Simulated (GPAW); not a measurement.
# Quasiparticle gap of CuCl (Nantokite) in GPAW

How does a plane-wave GW calculation on CuCl (Nantokite) run from the first input to the gap?

Method: PBE and many-body steps on it, plane waves, in GPAW 26.7.0.

The database entry behind the starting cell differs from later determinations by our own check (0.1 to 0.3 % short, probably kX units), so it need not match the best structure at ambient conditions.

### Step 1. The starting structure

It takes space group F-43m (No. 216, cubic). Conventional cell: a = 5.406 Å, b = 5.406 Å, c = 5.406 Å, α = 90.00°, β = 90.00°, γ = 90.00°. Cu has 4 Cl at 2.34 Å nearest. Cl has 4 Cu at 2.34 Å nearest. Farther neighbours and most contacts between anions are not listed.

The cell and positions come from the Crystallography Open Database and are kept as given unless a step says otherwise.

### Step 2. Ground state

This step: GPAW 26.7.0; DFT, PBE, plane waves, PAW.

The ground-state density comes first.

run.py

```python
import json
import numpy as np
from gpaw.mpi import world
from ase import Atoms
from gpaw import GPAW, PW, FermiDirac

atoms = Atoms(['Cu', 'Cl'],
    cell=[[0.0000000000, 2.7028500000, 2.7028500000],
      [2.7028500000, 0.0000000000, 2.7028500000],
      [2.7028500000, 2.7028500000, 0.0000000000]],
    scaled_positions=[[0.0000000000, 0.0000000000, 0.0000000000],
      [0.2500000000, 0.2500000000, 0.2500000000]],
    pbc=(True, True, True))
calc = GPAW(mode=PW(600),
    xc='PBE',
    kpts={'size': (8, 8, 8), 'gamma': True},
    occupations=FermiDirac(0.001),
    nbands=-7,
    convergence={'density': 1e-6, 'bands': -3},
    maxiter=100,
    txt='gs.txt')
atoms.calc = calc
res = {'energy': atoms.get_potential_energy()}
kpts = calc.get_ibz_k_points()
res['kpts'] = kpts
res['eigenvalues'] = [calc.get_eigenvalues(kpt=k) for k in range(len(kpts))]
res['n_electrons'] = calc.get_number_of_electrons()
calc.write('gs.gpw')

if world.rank == 0:
    with open('result.json', 'w') as f:
        json.dump(res, f, default=lambda x: x.tolist())
```

Run with:

```console
$ mpirun -n 8 gpaw python run.py
```

The log of the run:

```text
__  _  _
 | _ |_)|_||  |
 |__||  | ||/\| - 26.7.0

Input parameters:
  mode=PW(ecut=600.0),
  convergence={'density': 1e-06, 'bands': -3},
  kpts=MonkhorstPack(size=(8, 8, 8), gamma=True),
  maxiter=100,
  nbands=-7,
  occupations=Occupations(name='fermi-dirac', width=0.001, fixmagmom=False),
  xc=XC(name='PBE')
  [... matrices ...]
Diagonalizing LCAO Hamiltonian
Converting LCAO to pw mode

           Cl

       Cu

Atoms  # Å, Bohr magnetons
|   | symbol |        x |        y |        z |    initial magnetic moments |
| 0 |     Cu | 0.000000 | 0.000000 | 0.000000 | ( 0.0000,  0.0000,  0.0000) |
| 1 |     Cl | 1.351425 | 1.351425 | 1.351425 | ( 0.0000,  0.0000,  0.0000) |

Unit cell  # Å
| periodic |        x |        y |        z |  lengths |    angles |
|      yes | 0.000000 | 2.702850 | 2.702850 | 3.822407 | 60.000000 |
|      yes | 2.702850 | 0.000000 | 2.702850 | 3.822407 | 60.000000 |
|      yes | 2.702850 | 2.702850 | 0.000000 | 3.822407 | 60.000000 |

Number of symmetries: 24
Symmetry operations  # r_c * U_cc + t_c -> r_c
|    | kind |            matrix            |
|  0 |  E   |  1, 0, 0,  0, 1, 0,  0, 0, 1 |
|  1 |  σ   |  1, 0, 0,  0, 0, 1,  0, 1, 0 |
|  2 |  σ   |  1, 0,-1,  0, 1,-1,  0, 0,-1 |
|  3 |  C3  |  1, 0,-1,  0, 0,-1,  0, 1,-1 |
|  4 |  C3  |  1,-1, 0,  0,-1, 1,  0,-1, 0 |
|  5 |  σ   |  1,-1, 0,  0,-1, 0,  0,-1, 1 |
|  6 |  σ   |  0, 1, 0,  1, 0, 0,  0, 0, 1 |
|  7 |  C3  |  0, 1, 0,  0, 0, 1,  1, 0, 0 |
|  8 |  C2  |  0, 1,-1,  1, 0,-1,  0, 0,-1 |
|  9 |  S4  |  0, 1,-1,  0, 0,-1,  1, 0,-1 |
| 10 |  C3  |  0, 0, 1,  1, 0, 0,  0, 1, 0 |
| 11 |  σ   |  0, 0, 1,  0, 1, 0,  1, 0, 0 |
| 12 |  S4  |  0, 0,-1,  1, 0,-1,  0, 1,-1 |
| 13 |  C3  |  0, 0,-1,  0, 1,-1,  1, 0,-1 |
| 14 |  S4  |  0,-1, 1,  1,-1, 0,  0,-1, 0 |
| 15 |  C2  |  0,-1, 1,  0,-1, 0,  1,-1, 0 |
| 16 |  C3  |  0,-1, 0,  1,-1, 0,  0,-1, 1 |
| 17 |  S4  |  0,-1, 0,  0,-1, 1,  1,-1, 0 |
| 18 |  S4  | -1, 1, 0, -1, 0, 1, -1, 0, 0 |
| 19 |  C3  | -1, 1, 0, -1, 0, 0, -1, 0, 1 |
| 20 |  C3  | -1, 0, 1, -1, 1, 0, -1, 0, 0 |
| 21 |  S4  | -1, 0, 1, -1, 0, 0, -1, 1, 0 |
| 22 |  σ   | -1, 0, 0, -1, 1, 0, -1, 0, 1 |
| 23 |  C2  | -1, 0, 0, -1, 0, 1, -1, 1, 0 |

BZ-sampling:
  Number of BZ points: 512
  Number of IBZ points: 29

  Monkhorst-Pack size: [8, 8, 8]
  Monkhorst-Pack shift: [0.0625, 0.0625, 0.0625]

K-points  # in reciprocal-cell coordinates
|     |                                coordinates |     weight |
|   0 | (  0.00000000,   0.00000000,   0.00000000) | 0.00195312 |
|   1 | (  0.12500000,   0.12500000,   0.00000000) | 0.01171875 |
|   2 | (  0.12500000,   0.12500000,   0.12500000) | 0.01562500 |
|   3 | (  0.25000000,   0.12500000,   0.12500000) | 0.02343750 |
|   4 | (  0.25000000,   0.25000000,   0.00000000) | 0.01171875 |
|   5 | (  0.25000000,   0.25000000,   0.12500000) | 0.04687500 |
|   6 | (  0.25000000,   0.25000000,   0.25000000) | 0.01562500 |
|   7 | (  0.37500000,   0.25000000,  -0.37500000) | 0.04687500 |
|   8 | (  0.37500000,   0.25000000,   0.12500000) | 0.04687500 |
|   9 | (  0.37500000,   0.25000000,   0.25000000) | 0.04687500 |
| ... |                                            |            |
|  28 | (  0.50000000,   0.50000000,   0.50000000) | 0.00781250 |

Plane wave coefficients: 1363
Cutoff: 600.0 eV

Spin-components: 1 (collinear spins)
Bands:           16
Projectors:      11
Spin-degeneracy: 2
Datatype:        complex128

  Storage: CPU
  Wave functions: 10_118_912 bytes (1_264_864 per core)
  Projectors: 13_913_504 bytes (1_739_188 per core)
  [... matrices ...]
Parallelization:
  kpt:    8
  domain: 1
  band:   1

Density:
  Valence electrons: 18.0
  Components: 1
  Grid points: [24 24 24]
  Charge: 0.0  # |e|

Potential:
  Grid points: [24 24 24]

species:
  Cu:
    name:    Copper
    Z:       29.0
    valence: 11
    core:    18
    charge:  0.0  # [|e|]
    compensation charges:
      type: gauss
      rc: 0.33  # [Å]
      lmax: 2
    cutoffs:
      filter: 2.06  # [Å]
      core: 2.43  # [Å]
    projectors
    | kind |    occ | energy [eV] | rcut [Å] |
    |   4s |  1.000 |      -4.609 |    1.164 |
    |   4p |  0.000 |      -0.698 |    1.164 |
    |   3d | 10.000 |      -5.039 |    1.058 |
    |    s |        |      22.603 |    1.164 |
    |    p |        |      26.513 |    1.164 |
    |    d |        |      22.172 |    1.058 |

    Using partial waves for Cu as LCAO basis

  Cl:
    name:    Chlorine
    Z:       17.0
    valence: 7
    core:    10
    charge:  0.0  # [|e|]
    compensation charges:
      type: gauss
      rc: 0.25  # [Å]
      lmax: 2
    cutoffs:
      filter: 1.40  # [Å]
      core: 1.49  # [Å]
    projectors
    | kind |    occ | energy [eV] | rcut [Å] |
    |   3s |  2.000 |     -20.689 |    0.794 |
    |   3p |  5.000 |      -8.594 |    0.794 |
    |    s |        |       6.523 |    0.794 |
    |    p |        |      18.617 |    0.794 |
    |    d |        |       0.000 |    0.794 |

    Using partial waves for Cl as LCAO basis

Reference energy: -57576.401237  # eV

eigensolver:
  PPCG
  Converge bands: -3
  niter=2

density mixing:
  MSR1-Mixer
  Pratt-step length: 0.05
  Maximum mixing coefficient: 0.75
  Old densities: 10
  SVD Regularization: 0.005
  Good broyden scale: 1.0
  Trust region scale: 1.0
  Backstep threshold: 4.0
  History deletion threshold: 6.0
  Fourier metric: weight=20.0, sigma=0.015

occupation numbers:
  Fermi-Dirac:
    width: 0.0010  # eV

poisson solver:
  ecut: 4800.0  # eV

xc functional:
  name: PBE with 2 nearest neighbor stencil

Initialization done in: 2.178 s

convergence criteria:
- Maximum integral of absolute [dens]ity change: 1e-06 electrons / valence electron
- Maximum [total energy] change in last 3 cyles: 0.0005 eV / valence electron
- Maximum integral of absolute [eigenst]ate change: 4e-08 eV^2 / valence electron
maximum number of iterations: 100

SCF iterations
|iter     |     time |      energy | eigst |  dens |
|iter:   1|  |   -6.410521 | +1.26 |       |
|iter:   2|  |   -6.374178 | -0.33 | -1.41 |
|iter:   3|  |   -6.253348 | -1.55 | -1.47 |
|iter:   4|  |   -6.249299 | -3.05 | -1.78 |
|iter:   5|  |   -6.248193c| -3.07 | -1.99 |
|iter:   6|  |   -6.248259c| -4.05 | -2.51 |
|iter:   7|  |   -6.248270c| -5.44 | -3.38 |
|iter:   8|  |   -6.248274c| -6.04 | -3.72 |
|iter:   9|  |   -6.248274c| -7.20 | -4.95 |
|iter:  10|  |   -6.248274c| -7.59c| -5.30 |
|iter:  11|  |   -6.248274c| -8.52c| -6.27c|

Converged in 11 steps
SCF loop duration: 2.437 s (0.222 s/step)
Energy contributions relative to reference atoms: (reference = -57576.401237)
  [... matrices ...]
Energy contributions:
  Kinetic:           4.912959
  Coulomb:          -5.157686
  Zero:              0.030117
  External:          0.000000
  Xc:               -6.033664
  Entropy:          -0.000000
  Spinorbit:         0.000000
  ----------------------------
  Free energy:      -6.248274
  Extrapolated:     -6.248274

dipole moment: (-14.398238, -14.398238, -14.398238)  # |e|*Ang

Fermi level: 4.782
Eigenvalues  # (at kpt = [0.000, 0.000, 0.000])
| band index |      eig [eV] | occ [0-2] |
|          0 |       -12.704 |     2.000 |
|          1 |        -0.592 |     2.000 |
|          2 |        -0.592 |     2.000 |
|          3 |        -0.592 |     2.000 |
|          4 |         2.856 |     2.000 |
|          5 |         2.856 |     2.000 |
|          6 |         4.357 |     2.000 |
|          7 |         4.357 |     2.000 |
|          8 |         4.357 |     2.000 |
|          9 |         4.899 |     0.000 |
|         10 |        11.005 |     0.000 |
|         11 |        11.005 |     0.000 |
|         12 |        11.005 |     0.000 |
|         13 |        15.799 |     0.000 |
|         14 |        15.799 |     0.000 |
|         15 |        17.110 |     0.000 |

Gap: 0.543 eV
Transition (v -> c):
  (s=0, k=0, n=8, [0.00, 0.00, 0.00]) -> (s=0, k=0, n=9, [0.00, 0.00, 0.00])
No difference between direct/indirect transitions
# Writing to gs.gpw (mode='')
  [... matrices ...]
```

The job ended after 6.8 s (8 MPI ranks of Intel Xeon Platinum 8488C (Sapphire Rapids), shared host; peak memory 1.3 GiB; 52 s of CPU time).

Numbers from this step:

* total energy: -6.248 eV
* gap: 0.5426 eV
* k of the valence top: 0, 0, 0
* k of the conduction bottom: 0, 0, 0
* least direct gap: 0.5426 eV

The gap is direct, at Γ.

### Step 3. Bands along the symmetry lines

The cheap functional maps the bands first; the places of the edges decide which points the dearer methods must see.

run.py

```python
import json
import numpy as np
from gpaw.mpi import world
from gpaw import GPAW

path = [[0.000000, 0.000000, 0.000000],
    [-0.062500, -0.062500, 0.000000],
    [-0.125000, -0.125000, 0.000000],
    [-0.187500, -0.187500, 0.000000],
    [-0.250000, -0.250000, 0.000000],
    [-0.312500, -0.312500, 0.000000],
    [-0.375000, -0.375000, 0.000000],
    [-0.437500, -0.437500, 0.000000],
    [-0.500000, -0.500000, 0.000000],
    [-0.484375, -0.484375, 0.031250],
    [-0.468750, -0.468750, 0.062500],
    [-0.453125, -0.453125, 0.093750],
    [-0.437500, -0.437500, 0.125000],
    [-0.421875, -0.421875, 0.156250],
    [-0.406250, -0.406250, 0.187500],
    [-0.390625, -0.390625, 0.218750],
    [-0.375000, -0.375000, 0.250000],
    [-0.375000, 0.000000, 0.375000],
    [-0.328125, 0.000000, 0.328125],
    [-0.281250, 0.000000, 0.281250],
    [-0.234375, 0.000000, 0.234375],
    [-0.187500, 0.000000, 0.187500],
    [-0.140625, 0.000000, 0.140625],
    [-0.093750, 0.000000, 0.093750],
    [-0.046875, 0.000000, 0.046875],
    [0.000000, 0.000000, 0.000000],
    [0.000000, 0.000000, 0.062500],
    [0.000000, 0.000000, 0.125000],
    [0.000000, 0.000000, 0.187500],
    [0.000000, 0.000000, 0.250000],
    [0.000000, 0.000000, 0.312500],
    [0.000000, 0.000000, 0.375000],
    [0.000000, 0.000000, 0.437500],
    [-0.000000, -0.000000, 0.500000],
    [-0.062500, -0.031250, 0.468750],
    [-0.125000, -0.062500, 0.437500],
    [-0.187500, -0.093750, 0.406250],
    [-0.250000, -0.125000, 0.375000],
    [-0.312500, -0.156250, 0.343750],
    [-0.375000, -0.187500, 0.312500],
    [-0.437500, -0.218750, 0.281250],
    [-0.500000, -0.250000, 0.250000],
    [-0.500000, -0.281250, 0.218750],
    [-0.500000, -0.312500, 0.187500],
    [-0.500000, -0.343750, 0.156250],
    [-0.500000, -0.375000, 0.125000],
    [-0.500000, -0.406250, 0.093750],
    [-0.500000, -0.437500, 0.062500],
    [-0.500000, -0.468750, 0.031250],
    [-0.500000, -0.500000, 0.000000]]
calc = GPAW('gs.gpw').fixed_density(kpts=path,
    symmetry='off',
    nbands=19,
    convergence={'bands': 15},
    txt='bands.txt')
res = {}
kpts = calc.get_ibz_k_points()
res['kpts'] = kpts
res['eigenvalues'] = [calc.get_eigenvalues(kpt=k) for k in range(len(kpts))]
res['n_electrons'] = calc.get_number_of_electrons()

if world.rank == 0:
    with open('result.json', 'w') as f:
        json.dump(res, f, default=lambda x: x.tolist())
```

Run with:

```console
$ mpirun -n 8 gpaw python run.py
```

The log of the run:

```text
Diagonalizing LCAO Hamiltonian
Converting LCAO to pw mode
convergence criteria:
- Maximum integral of absolute [eigenst]ate change: 4e-08 eV^2 / valence electron
maximum number of iterations: 100

SCF iterations
|iter     |     time |      energy | eigst |  dens |
|iter:   1|  |             | +1.79 |       |
|iter:   2|  |             | +0.03 |       |
|iter:   3|  |             | -0.56 |       |
[...]
|iter:   7|  |             | -5.48 |       |
|iter:   8|  |             | -6.89 |       |
|iter:   9|  |             | -7.73c|       |
SCF steps: 9
  __  _  _
 | _ |_)|_||  |
 |__||  | ||/\| - 26.7.0

Input parameters:
  mode=PW(ecut=600.0),
  convergence={'bands': 15},
  gpts=array([24, 24, 24]),
  kpts=KPoints(kpts=array([[ 0.      ,  0.      ,  0.      ],
         [-0.0625  , -0.0625  ,  0.      ],
         [-0.125   , -0.125   ,  0.      ],
         [-0.1875  , -0.1875  ,  0.      ],
[...]
[-0.484375, -0.484375,  0.03125 ],
[...]
[-0.453125, -0.453125,  0.09375 ],
[...]
[-0.421875, -0.421875,  0.15625 ],
[...]
[-0.390625, -0.390625,  0.21875 ],
[...]
[-0.328125,  0.      ,  0.328125],
[...]
[-0.234375,  0.      ,  0.234375],
[...]
[-0.140625,  0.      ,  0.140625],
[...]
[-0.046875,  0.      ,  0.046875],
         [ 0.      ,  0.      ,  0.      ],
         [ 0.      ,  0.      ,  0.0625  ],
         [ 0.      ,  0.      ,  0.125   ],
[...]
[ 0.      ,  0.      ,  0.375   ],
         [ 0.      ,  0.      ,  0.4375  ],
[...]
[-0.5     , -0.4375  ,  0.0625  ],
         [-0.5     , -0.46875 ,  0.03125 ],
         [-0.5     , -0.5     ,  0.      ]])),
  maxiter=100,
  nbands=19,
  occupations=Occupations(name='fermi-dirac', width=0.001, fixmagmom=False),
  parallel={},
  symmetry=Symmetry(point_group=False, time_reversal=False),
  xc=XC(name='PBE')
  [... matrices ...]
timing:  # [seconds]
  Total: 0.036  # ━━━━━━━━━━━━━━━━━━━━━━━━━━━━━━━━━━━━━━━━━━━━━━━━━━━━━━━━━━━
```

It took 5.9 s on 8 MPI ranks; peak memory 1.4 GiB.

This step gave:

* gap: 0.5426 eV
* k of the valence top: 0, 0, 0
* k of the conduction bottom: 0, 0, 0
* least direct gap: 0.5426 eV

The gap is 0.543 eV, as in the run before at this level.

The electronic bands at the labelled points (eV, zero at the top of the highest filled band):

| point | band 6 | band 7 | band 8 | band 9 | band 10 | band 11 | band 12 | band 13 |
| --- | --- | --- | --- | --- | --- | --- | --- | --- |
| Γ | -1.50 | 0.00 | 0.00 | 0.00 | 0.54 | 6.65 | 6.65 | 6.65 |
| halfway | -1.41 | -0.64 | -0.61 | -0.61 | 2.82 | 4.96 | 8.16 | 8.16 |
| X | -1.39 | -1.31 | -1.11 | -1.11 | 3.43 | 4.45 | 8.77 | 10.97 |
| halfway | -1.43 | -1.35 | -1.05 | -1.04 | 3.71 | 4.64 | 8.54 | 10.19 |
| U | -1.43 | -1.35 | -1.03 | -0.88 | 4.20 | 5.11 | 8.05 | 9.15 |
| jump to K | -1.43 | -1.35 | -1.03 | -0.88 | 4.20 | 5.11 | 8.05 | 9.15 |
| halfway | -1.44 | -0.92 | -0.73 | -0.26 | 3.00 | 5.92 | 6.69 | 7.45 |
| Γ | -1.50 | 0.00 | 0.00 | 0.00 | 0.54 | 6.65 | 6.65 | 6.65 |
| halfway | -1.51 | -0.84 | -0.26 | -0.26 | 2.20 | 6.01 | 7.15 | 7.15 |
| L | -1.43 | -1.37 | -0.57 | -0.57 | 2.89 | 6.81 | 7.09 | 7.09 |
| halfway | -1.47 | -1.32 | -0.91 | -0.69 | 4.14 | 5.58 | 6.99 | 8.23 |
| W | -1.59 | -1.33 | -1.12 | -0.79 | 5.05 | 5.21 | 7.40 | 7.78 |
| halfway | -1.52 | -1.33 | -1.12 | -0.91 | 4.05 | 4.79 | 8.31 | 9.08 |
| X | -1.39 | -1.31 | -1.11 | -1.11 | 3.43 | 4.45 | 8.77 | 10.97 |

### Step 4. Empty states on the mesh, 6×6×6 mesh, 217 bands

The sums over transitions need many empty states on a uniform mesh; this step solves for them.

run.py

```python
import json
import numpy as np
from gpaw.mpi import world
from gpaw import GPAW

calc = GPAW('gs.gpw').fixed_density(kpts={'size': (6, 6, 6), 'gamma': True},
    parallel={'domain': 1, 'band': 1},
    txt='nscf.txt')
calc.diagonalize_full_hamiltonian(nbands=217)
calc.write('full.gpw', mode='all')
res = {}
kpts = calc.get_ibz_k_points()
res['kpts'] = kpts
res['eigenvalues'] = [calc.get_eigenvalues(kpt=k) for k in range(len(kpts))]
res['n_electrons'] = calc.get_number_of_electrons()

if world.rank == 0:
    with open('result.json', 'w') as f:
        json.dump(res, f, default=lambda x: x.tolist())
```

Run with:

```console
$ mpirun -n 8 gpaw python run.py
```

The log of the run:

```text
Diagonalizing LCAO Hamiltonian
Converting LCAO to pw mode
convergence criteria:
- Maximum integral of absolute [eigenst]ate change: 4e-08 eV^2 / valence electron
maximum number of iterations: 100

SCF iterations
|iter     |     time |      energy | eigst |  dens |
|iter:   1|  |             | +1.18 |       |
|iter:   2|  |             | -0.15 |       |
|iter:   3|  |             | -1.24 |       |
[...]
|iter:   8|  |             | -5.87 |       |
|iter:   9|  |             | -6.86 |       |
|iter:  10|  |             | -7.63c|       |
SCF steps: 10
  __  _  _
 | _ |_)|_||  |
 |__||  | ||/\| - 26.7.0

Input parameters:
  mode=PW(ecut=600.0),
  convergence={'density': 1e-06, 'bands': -3},
  gpts=array([24, 24, 24]),
  kpts=MonkhorstPack(size=(6, 6, 6), gamma=True),
  maxiter=100,
  nbands=16,
  occupations=Occupations(name='fermi-dirac', width=0.001, fixmagmom=False),
  parallel={'domain': 1, 'band': 1},
  xc=XC(name='PBE')
Matrix size: 1363x1363
# Writing to full.gpw (mode='all')
  [... matrices ...]

timing:  # [seconds]
  Total: 3.746  # ━━━━━━━━━━━━━━━━━━━━━━━━━━━━━━━━━━━━━━━━━━━━━━━━━━━━━━━━━━━
```

Run time: 8.2 s. Hardware: 8 MPI ranks; peak memory 2.1 GiB.

This step gave:

| Quantity | Value |
| --- | --- |
| gap | 0.5426 eV |
| k of the valence top | 0, 0, 0 |
| k of the conduction bottom | 0, 0, 0 |
| least direct gap | 0.5426 eV |
| k points computed | 16 |
| lowest point of the top converged band, above the valence top | 165.5594 eV |

On this mesh the gap is 0.543 eV.

[end of part 1 of 2]

[Paths, hosts, dates, memory and timing lines, banners, echoed tables and standing remarks are left out of the program output.]

[Logs are printed without paths, hosts, clocks, repeated set-up lines and the standing remarks that a program may print on its own settings, such as how far it seeks lower states.]

[Runs of the session that timed out or met a known fault of the program may be left out.]

[Hosts, paths, dates, database ids (printed as entryN), source tags and the programs' standing remarks are cut or masked in the printed files.]
